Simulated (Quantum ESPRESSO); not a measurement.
# The valence band of RbClO3 as photoemission sees it, part 13 of 14

Wanted: projected DOS of RbClO3, weighted into photoemission and X-ray emission spectra, at several levels of theory.

Quantum ESPRESSO 7.5; DFT, PBEsol, plane waves, ultrasoft GBRV pseudopotentials, scalar-relativistic (the session's first sound run).

So far. Step 10 (A coarser DOS mesh: self-consistent run): The run ends at a pressure of 3.01 GPa, with forces up to 1.4 eV/Å. Step 13 (Other settings: self-consistent run: mixing_beta = 0.2 …): Against step 2 (now other mixing), the free energy stays within 0.05 meV an atom and the gap on the k-mesh stays at 5.37 eV. The two runs end at the same energy.

## (14) Other settings: levels for the DOS: mixing_beta = 0.2 and mixing_mode = "TF"

Level of this step: DFT, PBEsol, plane waves, ultrasoft GBRV pseudopotentials, scalar-relativistic; changed: mixing_beta = 0.2, mixing_mode = "TF" (Quantum ESPRESSO).

The levels for the density of states are solved on the fixed potential, without another SCF cycle.

nscf.in reads:

```
&control
  calculation = 'nscf'
  prefix = 'pes'
  outdir = './tmp'
  pseudo_dir = './pp'
  verbosity = 'high'
/
&system
  ibrav = 0
  nat = 5
  ntyp = 3
  ecutwfc = 40.0
  ecutrho = 200.0
  occupations = 'smearing'
  nbnd = 31
  smearing = 'fd'
  degauss = 0.00147
/
&electrons
  conv_thr = 3e-08
  mixing_beta = 0.2
  electron_maxstep = 120
  mixing_mode = 'TF'
  diago_full_acc = .true.
  mixing_ndim = 12
/
ATOMIC_SPECIES
Rb 85.4678 rb_pbesol_v1.uspp.F.UPF
Cl 35.4500 cl_pbesol_v1.4.uspp.F.UPF
O 15.9990 o_pbesol_v1.2.uspp.F.UPF
CELL_PARAMETERS angstrom
 3.046000000 1.758608920 2.724333333
 -3.046000000 1.758608920 2.724333333
 0.000000000 -3.517217840 2.724333333
ATOMIC_POSITIONS crystal
Rb 0.000000000 0.000000000 0.000000000
Cl 0.466800000 0.466800000 0.466800000
O 0.138900000 0.527700000 0.527700000
O 0.527700000 0.527700000 0.138900000
O 0.527700000 0.138900000 0.527700000
K_POINTS automatic
10 10 10 0 0 0
```

Launch:

```
OMP_NUM_THREADS=1 mpirun -n 4 pw.x -nk 4 -in nscf.in > nscf.out
```

Log:

```text
[banner, memory and clock lines left out]
Program PWSCF v.7.5 starts

          URL

     Atomic positions and unit cell read from directory:
     ./tmp/pes.save/

     Message from routine setup:
     using ibrav=0 with symmetry is DISCOURAGED, use correct ibrav instead

     G-vector sticks info

     bravais-lattice index     =            0
     lattice parameter (alat)  =       8.4072  a.u.
     unit-cell volume          =     590.8909 (a.u.)^3
     number of atoms/cell      =            5
     number of atomic types    =            3
     number of electrons       =        34.00
     number of Kohn-Sham states=           31
     kinetic-energy cutoff     =      40.0000  Ry
     charge density cutoff     =     200.0000  Ry
     Exchange-correlation= SLA  PW   PSX  PSC
                           (   1   4  10   8   0   0   0)

     celldm(1)=   8.407224  celldm(2)=   0.000000  celldm(3)=   0.000000
     celldm(4)=   0.000000  celldm(5)=   0.000000  celldm(6)=   0.000000

     crystal axes: (cart. coord. in units of alat)
               a(1) = (   0.684662   0.395290   0.612360 )
               a(2) = (  -0.684662   0.395290   0.612360 )
               a(3) = (   0.000000  -0.790579   0.612360 )

     reciprocal axes: (cart. coord. in units 2 pi/alat)
               b(1) = (  0.730288  0.421632  0.544343 )
               b(2) = ( -0.730288  0.421632  0.544343 )
               b(3) = (  0.000000 -0.843263  0.544343 )

     PseudoPot. # 1 for Rb read from file:
     ./pp/rb_pbesol_v1.uspp.F.UPF
     Pseudo is Ultrasoft + core correction, Zval =  9.0
     Generated by new atomic code, or converted to UPF format
     Using radial grid of  881 points,  6 beta functions with:
                l(1) =   0
                l(2) =   0
                l(3) =   1
                l(4) =   1
                l(5) =   2
                l(6) =   2
     Q(r) pseudized with  8 coefficients,  rinner =    1.900   1.900   1.900
                                                       1.900   1.900

     PseudoPot. # 2 for Cl read from file:
     ./pp/cl_pbesol_v1.4.uspp.F.UPF
     Pseudo is Ultrasoft + core correction, Zval =  7.0
     Generated by new atomic code, or converted to UPF format
     Using radial grid of  909 points,  6 beta functions with:
                l(1) =   0
                l(2) =   0
                l(3) =   1
                l(4) =   1
                l(5) =   2
                l(6) =   2
     Q(r) pseudized with  8 coefficients,  rinner =    1.300   1.300   1.300
                                                       1.300   1.300

     PseudoPot. # 3 for O  read from file:
     ./pp/o_pbesol_v1.2.uspp.F.UPF
     Pseudo is Ultrasoft + core correction, Zval =  6.0
     Generated by new atomic code, or converted to UPF format
     Using radial grid of  737 points,  5 beta functions with:
                l(1) =   0
                l(2) =   0
                l(3) =   1
                l(4) =   1
                l(5) =   2
     Q(r) pseudized with  8 coefficients,  rinner =    0.900   0.900   0.900
                                                       0.900   0.900

     atomic species   valence    mass     pseudopotential
     Rb                9.00    85.46780     Rb( 1.00)
     Cl                7.00    35.45000     Cl( 1.00)
     O                 6.00    15.99900     O ( 1.00)

      6 Sym. Ops. (no inversion) found

                                    s                        frac. trans.

      isym =  1     identity

 cryst.   s( 1) = (     1          0          0      )
                  (     0          1          0      )
                  (     0          0          1      )

 cart.    s( 1) = (  1.0000000 -0.0000000  0.0000000 )
                  ( -0.0000000  1.0000000 -0.0000000 )
                  ( -0.0000000 -0.0000000  1.0000000 )

      isym =  2     120 deg rotation - cryst. axis [0,0,1]

 cryst.   s( 2) = (     0          1          0      )
                  (     0          0          1      )
                  (     1          0          0      )

 cart.    s( 2) = ( -0.5000000 -0.8660254  0.0000000 )
                  (  0.8660254 -0.5000000 -0.0000000 )
                  (  0.0000000  0.0000000  1.0000000 )

      isym =  3     120 deg rotation - cryst. axis [0,0,-1]

 cryst.   s( 3) = (     0          0          1      )
                  (     1          0          0      )
                  (     0          1          0      )

 cart.    s( 3) = ( -0.5000000  0.8660254  0.0000000 )
                  ( -0.8660254 -0.5000000 -0.0000000 )
                  (  0.0000000  0.0000000  1.0000000 )

      isym =  4     inv. 180 deg rotation - cart. axis [1,0,0]

 cryst.   s( 4) = (     0          1          0      )
                  (     1          0          0      )
                  (     0          0          1      )

 cart.    s( 4) = ( -1.0000000 -0.0000000  0.0000000 )
                  (  0.0000000  1.0000000 -0.0000000 )
                  (  0.0000000 -0.0000000  1.0000000 )

      isym =  5     inv. 180 deg rotation - cryst. axis [0,1,0]

 cryst.   s( 5) = (     1          0          0      )
                  (     0          0          1      )
                  (     0          1          0      )

 cart.    s( 5) = (  0.5000000  0.8660254  0.0000000 )
                  (  0.8660254 -0.5000000 -0.0000000 )
                  ( -0.0000000  0.0000000  1.0000000 )

      isym =  6     inv. 180 deg rotation - cryst. axis [1,1,0]

 cryst.   s( 6) = (     0          0          1      )
                  (     0          1          0      )
                  (     1          0          0      )

 cart.    s( 6) = (  0.5000000 -0.8660254  0.0000000 )
                  ( -0.8660254 -0.5000000 -0.0000000 )
                  (  0.0000000  0.0000000  1.0000000 )

   Cartesian axes

     site n.     atom                  positions (alat units)
         1        Rb     tau(   1) = (   0.0000000   0.0000000   0.0000000  )
         2        Cl     tau(   2) = (  -0.0000000  -0.0000000   0.8575483  )
         3        O      tau(   3) = (  -0.2661965  -0.1536886   0.7313410  )
         4        O      tau(   4) = (  -0.0000000   0.3073773   0.7313410  )
         5        O      tau(   5) = (   0.2661965  -0.1536886   0.7313410  )

   Crystallographic axes

     site n.     atom                  positions (cryst. coord.)
         1        Rb     tau(   1) = (  0.0000000  0.0000000  0.0000000  )
         2        Cl     tau(   2) = (  0.4668000  0.4668000  0.4668000  )
         3        O      tau(   3) = (  0.1389000  0.5277000  0.5277000  )
         4        O      tau(   4) = (  0.5277000  0.5277000  0.1389000  )
[...]
k = 0.0000 0.1687 0.0544 (  2547 PWs)   bands (ev):

[...]
k =-0.0730-0.0422 0.2722 (  2528 PWs)   bands (ev):

[...]
k =-0.0730-0.1265 0.3266 (  2527 PWs)   bands (ev):

[...]
k =-0.0730-0.2108 0.3810 (  2531 PWs)   bands (ev):

[...]
k =-0.0730 0.5481-0.1089 (  2525 PWs)   bands (ev):

[...]
k =-0.0730 0.4638-0.0544 (  2522 PWs)   bands (ev):

[...]
k =-0.0730 0.3795-0.0000 (  2527 PWs)   bands (ev):

[...]
k =-0.0730 0.2951 0.0544 (  2530 PWs)   bands (ev):

[...]
k =-0.0730 0.2108 0.1089 (  2545 PWs)   bands (ev):

[...]
k =-0.1461-0.0843 0.3810 (  2520 PWs)   bands (ev):

[...]
k =-0.1461-0.1687 0.4355 (  2529 PWs)   bands (ev):

[...]
k =-0.1461 0.5903-0.0544 (  2523 PWs)   bands (ev):

[...]
k =-0.1461 0.5060-0.0000 (  2527 PWs)   bands (ev):

[...]
k =-0.1461 0.4216 0.0544 (  2528 PWs)   bands (ev):

[...]
k =-0.1461 0.3373 0.1089 (  2531 PWs)   bands (ev):

[...]
k =-0.1461 0.2530 0.1633 (  2529 PWs)   bands (ev):

[...]
k =-0.2191-0.1265 0.4899 (  2524 PWs)   bands (ev):

[...]
k =-0.2191 0.6324 0.0000 (  2524 PWs)   bands (ev):

[...]
k =-0.2191 0.5481 0.0544 (  2522 PWs)   bands (ev):

[...]
k =-0.2191 0.4638 0.1089 (  2520 PWs)   bands (ev):

[...]
k =-0.2191 0.3795 0.1633 (  2523 PWs)   bands (ev):

[...]
k =-0.2191 0.2951 0.2177 (  2523 PWs)   bands (ev):

[...]
k = 0.4382 0.2530-0.4899 (  2516 PWs)   bands (ev):

[...]
k = 0.4382 0.1687-0.4355 (  2511 PWs)   bands (ev):

[...]
k = 0.4382 0.0843-0.3810 (  2515 PWs)   bands (ev):

[...]
k = 0.4382-0.0000-0.3266 (  2516 PWs)   bands (ev):

[...]
k = 0.4382-0.0843-0.2722 (  2518 PWs)   bands (ev):

[...]
k = 0.3651 0.2108-0.3810 (  2521 PWs)   bands (ev):

[...]
k = 0.3651 0.1265-0.3266 (  2519 PWs)   bands (ev):

[...]
k = 0.3651 0.0422-0.2722 (  2525 PWs)   bands (ev):

[...]
k = 0.2921 0.1687-0.2722 (  2538 PWs)   bands (ev):

[...]
k = 0.2921 0.0843-0.2177 (  2531 PWs)   bands (ev):

[...]
k = 0.2191 0.1265-0.1633 (  2536 PWs)   bands (ev):

[...]
k = 0.0000-0.0000 0.3266 (  2524 PWs)   bands (ev):

[...]
k = 0.0000-0.0843 0.3810 (  2521 PWs)   bands (ev):

[...]
k = 0.0000-0.1687 0.4355 (  2533 PWs)   bands (ev):

[...]
k =-0.0000 0.5903-0.0544 (  2536 PWs)   bands (ev):

[...]
k =-0.0000 0.5060-0.0000 (  2521 PWs)   bands (ev):

[...]
k =-0.0000 0.4216 0.0544 (  2520 PWs)   bands (ev):

[...]
k = 0.0000 0.3373 0.1089 (  2528 PWs)   bands (ev):

[...]
k =-0.0730-0.0422 0.4355 (  2526 PWs)   bands (ev):

[...]
k =-0.0730-0.1265 0.4899 (  2519 PWs)   bands (ev):

[...]
k =-0.0730 0.6324 0.0000 (  2524 PWs)   bands (ev):

[...]
k =-0.0730 0.5481 0.0544 (  2526 PWs)   bands (ev):

[...]
k =-0.1461-0.0843 0.5443 (  2520 PWs)   bands (ev):

[...]
k =-0.1461 0.4216 0.2177 (  2519 PWs)   bands (ev):

[...]
k = 0.5112 0.2951-0.4355 (  2515 PWs)   bands (ev):

[...]
k = 0.5112 0.2108-0.3810 (  2509 PWs)   bands (ev):

[...]
k = 0.5112 0.1265-0.3266 (  2520 PWs)   bands (ev):

[...]
k = 0.5112 0.0422-0.2722 (  2518 PWs)   bands (ev):

[...]
k = 0.4382 0.2530-0.3266 (  2524 PWs)   bands (ev):

[...]
k = 0.4382 0.1687-0.2722 (  2517 PWs)   bands (ev):

[...]
k = 0.3651 0.2108-0.2177 (  2527 PWs)   bands (ev):

[...]
k = 0.0000 0.0000 0.4899 (  2521 PWs)   bands (ev):

[...]
k = 0.0000-0.0843 0.5443 (  2520 PWs)   bands (ev):

[...]
k =-0.0000 0.6746 0.0544 (  2527 PWs)   bands (ev):

[...]
k =-0.0000 0.5903 0.1089 (  2525 PWs)   bands (ev):

[...]
k =-0.0000 0.5060 0.1633 (  2525 PWs)   bands (ev):

[...]
k =-0.0730-0.0422 0.5988 (  2506 PWs)   bands (ev):

[...]
k =-0.0730 0.7168 0.1089 (  2524 PWs)   bands (ev):

[...]
k =-0.0730 0.6324 0.1633 (  2516 PWs)   bands (ev):

[...]
k =-0.0730 0.5481 0.2177 (  2526 PWs)   bands (ev):

[...]
k = 0.5842 0.3373-0.3810 (  2513 PWs)   bands (ev):

[...]
k = 0.5842 0.2530-0.3266 (  2518 PWs)   bands (ev):

[...]
k = 0.5842 0.1687-0.2722 (  2522 PWs)   bands (ev):

[...]
occupation numbers
[...]
k = 0.5112 0.2951-0.2722 (  2522 PWs)   bands (ev):

[...]
occupation numbers
[...]
k = 0.0000-0.0000 0.6532 (  2524 PWs)   bands (ev):

[...]
occupation numbers
[...]
k =-0.0000 0.7589 0.1633 (  2504 PWs)   bands (ev):

[...]
occupation numbers
[...]
k = 0.0000 0.6746 0.2177 (  2517 PWs)   bands (ev):

[...]
13.8885  14.0056  14.6946  15.8325  16.0595  16.3039  18.4383

     occupation numbers
[...]
0.0000   0.0000   0.0000   0.0000   0.0000   0.0000   0.0000

          k = 0.6573 0.3795-0.3266 (  2498 PWs)   bands (ev):

[...]
14.1174  14.7221  14.7771  15.0679  15.4379  16.1367  18.4782

     occupation numbers
[...]
0.0000   0.0000   0.0000   0.0000   0.0000   0.0000   0.0000

          k = 0.6573 0.2951-0.2722 (  2514 PWs)   bands (ev):

[...]
14.0196  14.2983  14.8566  15.1894  15.8898  16.2875  18.4834

     occupation numbers
[...]
1.0000   1.0000   1.0000   1.0000   1.0000   1.0000   1.0000   1.0000
     1.0000   0.0000   0.0000   0.0000   0.0000   0.0000   0.0000   0.0000
     0.0000   0.0000   0.0000   0.0000   0.0000   0.0000   0.0000

          k =-0.0000 0.0000-0.8165 (  2494 PWs)   bands (ev):

   -21.4128 -21.0847 -16.1817 -16.1817  -7.8289  -5.5059  -5.4315  -5.4315
    -3.3794  -3.1068  -3.1068   0.1080   0.1080   1.7995   1.7995   2.8014
     3.1302   8.5004   8.5004   9.5591  12.7025  12.7533  12.9961  12.9961
    14.6450  14.7758  14.7758  15.0655  15.0655  15.6289  18.5083

     occupation numbers
     1.0000   1.0000   1.0000   1.0000   1.0000   1.0000   1.0000   1.0000
     1.0000   1.0000   1.0000   1.0000   1.0000   1.0000   1.0000   1.0000
     1.0000   0.0000   0.0000   0.0000   0.0000   0.0000   0.0000   0.0000
     0.0000   0.0000   0.0000   0.0000   0.0000   0.0000   0.0000

     the Fermi energy is     3.9872 ev
     (compare with:     3.8985 eV, computed in scf)

     XML data file, pseudopotentials, collected wavefunctions

                                        0.00s GPU  (    1533 calls)
```

Wall time 21 s (4 MPI ranks of AMD EPYC 9R14 (Zen 4), shared host); 84 s of CPU time.

Numbers from this step:

```
Fermi energy : 3.987 eV
```

(Continued in part 14 of 14.)

[Logs are printed without paths, hosts, clocks, repeated set-up lines and the standing remarks that a program may print on its own settings, such as how far it seeks lower states.]

[Hosts, paths, dates, database ids (printed as entryN), source tags and the programs' standing remarks are cut or masked in the printed files.]

[Maps of the electrostatic potential energy from the unnamed code leave out the sawtooth potential of an applied field or a dipole correction, so their vacuum need not be flat; work functions include it.]

[Peak lists hold at most the 14 tallest peaks of each spectrum; further lines can be left out.]
